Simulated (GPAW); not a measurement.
**SnSeS (P3m1): changed settings of a GW run in GPAW**

A base run on SnSeS (P3m1), then changed inputs.

Calculated with GPAW 26.7.0; LDA and many-body steps on it, plane waves.

### Step 1. Starting point

The structure is trigonal, space group P3m1 (No. 156). Conventional cell: a = 3.760 Å, b = 3.760 Å, c = 6.364 Å, α = 90.00°, β = 90.00°, γ = 120.00°. Nearest to Sn lie 3 S at 2.61 Å and 3 Se at 2.69 Å. Nearest to Se lie 3 Sn at 2.69 Å. Nearest to S lie 3 Sn at 2.61 Å. Farther neighbours and most contacts between anions are not listed.

Structure file:

```
Sn Se S
1.0
     3.76020    0.00000    0.00000
    -1.88010    3.25643    0.00000
     0.00000    0.00000    6.36403
Sn Se S
1 1 1
Direct
  0.33333 0.66667 0.00765
  0.00000 0.00000 0.75771
  0.66667 0.33333 0.23464
```

The cell and positions are those that the Materials Project relaxed with its own functionals (PBE, PBE+U or r2SCAN), kept fixed.

### Step 2. Base

This step: GPAW 26.7.0; G0W0 on LDA, plane waves, PAW.

G0W0 replaces the xc potential by the self-energy, built once from these orbitals. Only a window of levels is corrected, while the sums run over the empty bands that the input names.

The input, run.py:

```python
import json
import numpy as np
from gpaw.mpi import world
from gpaw.response.g0w0 import G0W0

gw = G0W0('full.gpw',
    filename='gw',
    kpts=[0, 1],
    bands=(11, 15),
    ecut=39,
    nbands=43,
    integrate_gamma='WS',
    ppa=True)
gw.calculate()
res = {mode: {k: v for k, v in r.items() if k != 'sigma_eskwn'}
       for mode, r in gw.all_results.items()}

if world.rank == 0:
    with open('result.json', 'w') as f:
        json.dump(res, f, default=lambda x: x.tolist())
```

The run is started by

```console
$ mpirun -n 4 gpaw python run.py
```

Numbers of over 12 decimals in the logs are rounded to 6 here.

The program printed:

```text
Using integrator: PointIntegrator
FrequencyGridDescriptor(from 0.000+0.000j to 0.000+27.211j eV, 2 points)
Nonperiodic BCs:  [False False False]
Using integrator: PointIntegrator
FrequencyGridDescriptor(from 0.000+0.000j to 0.000+27.211j eV, 2 points)
Nonperiodic BCs:  [False False False]
  ___  _ _ _
 |   || | | |
 | | || | | |
 |__ ||_____|
 |___|

BZ k-points: Symmetries present (total): 6

  [... matrices ...]
18 k-points: 3 x 3 x 2 Monkhorst-Pack grid + [0.000000,0.000000,1/4]
6 k-points in the irreducible part of the Brillouin zone
       k-points in crystal coordinates                weights
   0:     0.00000000    0.00000000    0.00000000          1/18
   1:     0.00000000    0.00000000    0.50000000          1/18
   2:     0.33333333    0.00000000    0.00000000          6/18
   3:     0.33333333    0.00000000    0.50000000          6/18
   4:     0.33333333    0.33333333    0.00000000          2/18
   5:     0.33333333    0.33333333    0.50000000          2/18

Distributing spins, k-points and bands (1 x 2 x 4) over 4 processes
Number of blocks: 1

Quasi particle states:
k-points (IBZ indices): [0, 1]
Band range: (11, 15)
  [... matrices ...]
Computational parameters:
Plane wave cut-off: 39 eV
Number of bands: 43
Coulomb cutoff: None
Broadening: 0.1 eV

fxc modes: GW
Kernel: RPA
Using Godby-Needs plasmon-pole approximation:
  Fitting energy: i*E0, E0 = 1.000 Hartree
Summing all q:

Calculating screened Coulomb potential
No Coulomb truncation
FrequencyGridDescriptor(from 0.000+0.000j to 0.000+27.211j eV, 2 points)
Removing empty qpoint cache files...

Calculating chi0 body with:
    Ground state adapter containing:
    Number of spins: 1
    Number of kpoints: 18
    Number of irreducible kpoints: 6
    Number of completely occupied states: 13
    Number of partially occupied states: 13
    Occupied states memory: 2.5390625 M / cpu

    Linear response parametrization:
    q_c: [0.0, 0.0, 0.0]
    Number of frequency points: 2
    Planewave cutoff: 39.0
    Number of bands: 43
    Number of planewaves: 37
    Broadening (eta): 1e-06
    comm.size: 4
    kncomm.size: 4
    blockcomm.size: 1

    Memory estimate of potentially large arrays:
        chi0_wGG: 0.041779 M / cpu
Integrating chi0 body.

Symmetries of q_c:
    Direct symmetries (Uq -> q): 6
    Indirect symmetries (TUq -> q): 6
In total 12 allowed symmetries.

  [... matrices ...]
6 groups of equivalent kpoints. 66.666667% reduction.

Integral kind: response function
Integrating chi0 head and wings.

Symmetries of q_c:
    Direct symmetries (Uq -> q): 6
    Indirect symmetries (TUq -> q): 6
In total 12 allowed symmetries.

  [... matrices ...]
6 groups of equivalent kpoints. 66.666667% reduction.

Integral kind: response function wings

Calculating chi0 body with:
    Ground state adapter containing:
    Number of spins: 1
    Number of kpoints: 18
    Number of irreducible kpoints: 6
    Number of completely occupied states: 13
    Number of partially occupied states: 13
    Occupied states memory: 2.5390625 M / cpu

[... the further q-points ...]

Results:
f:      Occupation numbers
eps:     KS-eigenvalues [eV]
vxc:     KS vxc [eV]
exx:     Exact exchange [eV]
sigma:   Self-energies [eV]
dsigma:  Self-energy derivatives
Z:       Renormalization factors
qp:      QP-energies [eV]

k-point 0 (0): (0.000, 0.000, 0.000)                GW
band       f     eps     vxc     exx   sigma  dsigma       Z      qp
                                                                   GW
  11   1.000   3.849 -15.842 -17.986   2.658  -0.279   0.782   4.251
  12   1.000   3.849 -15.842 -17.986   2.658  -0.279   0.782   4.251
  13   0.000   5.031 -15.172 -11.007  -2.564  -0.244   0.804   6.318
  14   0.000   7.021 -12.808  -7.831  -3.451  -0.237   0.809   8.255

k-point 1 (1): (0.000, 0.000, 0.500)                GW
band       f     eps     vxc     exx   sigma  dsigma       Z      qp
                                                                   GW
  11   1.000   3.897 -15.940 -18.070   2.648  -0.279   0.782   4.302
  12   1.000   3.897 -15.940 -18.070   2.648  -0.279   0.782   4.302
  13   0.000   6.102 -16.033 -11.531  -2.685  -0.257   0.796   7.549
  14   0.000   7.041 -13.370  -8.410  -3.377  -0.237   0.808   8.320
```

The job ended after 4.9 s (4 MPI ranks of Arm Neoverse V2, shared host; peak memory 1.2 GiB).

This step gave:

| Item | Value |
| --- | --- |
| G0W0 gap on the points computed | 2.016 eV |
| least direct G0W0 gap on the computed points | 2.067 eV |
| Z at the valence top | 0.7818 |
| Z at the conduction bottom | 0.8036 |
| starting gap on the mesh | 1.134 eV |
| k of the valence top | 0, 0, 0.5 |
| k of the conduction bottom | 0, 0, 0 |

The gap on the mesh goes from 1.13 eV to 2.02 eV, a correction of +0.88 eV.

### Step 3. Unknown treatment of q = 0

run.py: that of step 2 with these lines changed.

```diff
@@ -9,5 +9,5 @@
     bands=(11, 15),
-    ecut=39,
-    nbands=43,
-    integrate_gamma='WS',
+    ecut=52,
+    nbands=66,
+    integrate_gamma='analytic',
     ppa=True)
```

The run is started by

```console
$ mpirun -n 4 gpaw python run.py
```

The program printed:

```text

--- the script ended with ---
KeyError: 'analytic'
```

Wall time 11 s (4 MPI ranks); peak memory 0.49 GiB.

The run stopped with an error after 11 s.

The fault put into this input: unknown treatment of q = 0.

### Step 4. Side by side

Times are wall times on 4 MPI ranks of Arm Neoverse V2, shared host, good to a factor of about two.

```tsv
run	mesh	bands	screening cutoff (eV)	DFT gap (eV)	gap on the mesh (eV)	direct (eV)	time
base	3×3×2	43	39	1.134	2.016	2.067	4.9 s
```

### Step 5. Results

```json
{
 "base": "2.016 eV",
 "known limits": "not at the basis limit; no spin-orbit coupling; coarse k mesh"
}
```

What this shows: Bands and cutoff are finite, so the gap is not at the basis limit. The miss can reach some tenths of an eV and take either sign; the mesh is an error of its own. These stock PAW sets were not made for GW; the filled d or f shell of Se lies in the frozen core, which bears on start and correction. In the G0W0 run levels were corrected at 2 k points alone, so a gap called «on the mesh» is the least over those, and an edge elsewhere would be missed. A denser mesh or path gives a starting gap of 0.85 eV: the GW mesh misses a band edge, so its gaps are not the fundamental one. The 3×3×2 mesh is coarse for this cell, which bears on the long-range parts of exchange and screening. Mesh or cutoff lie under what a gap needs, so these runs test behaviour and cost; their gaps are not to be quoted. The many-body steps are scalar-relativistic: spin-orbit coupling is not in them.

[Paths, hosts, dates, memory and timing lines, banners, echoed tables and standing remarks are left out of the program output.]

[Logs are printed without paths, hosts, clocks, repeated set-up lines and the standing remarks that a program may print on its own settings, such as how far it seeks lower states.]

[Runs of the session that timed out or met a known fault of the program may be left out.]

[Hosts, paths, dates, database ids (printed as entryN), source tags and the programs' standing remarks are cut or masked in the printed files.]
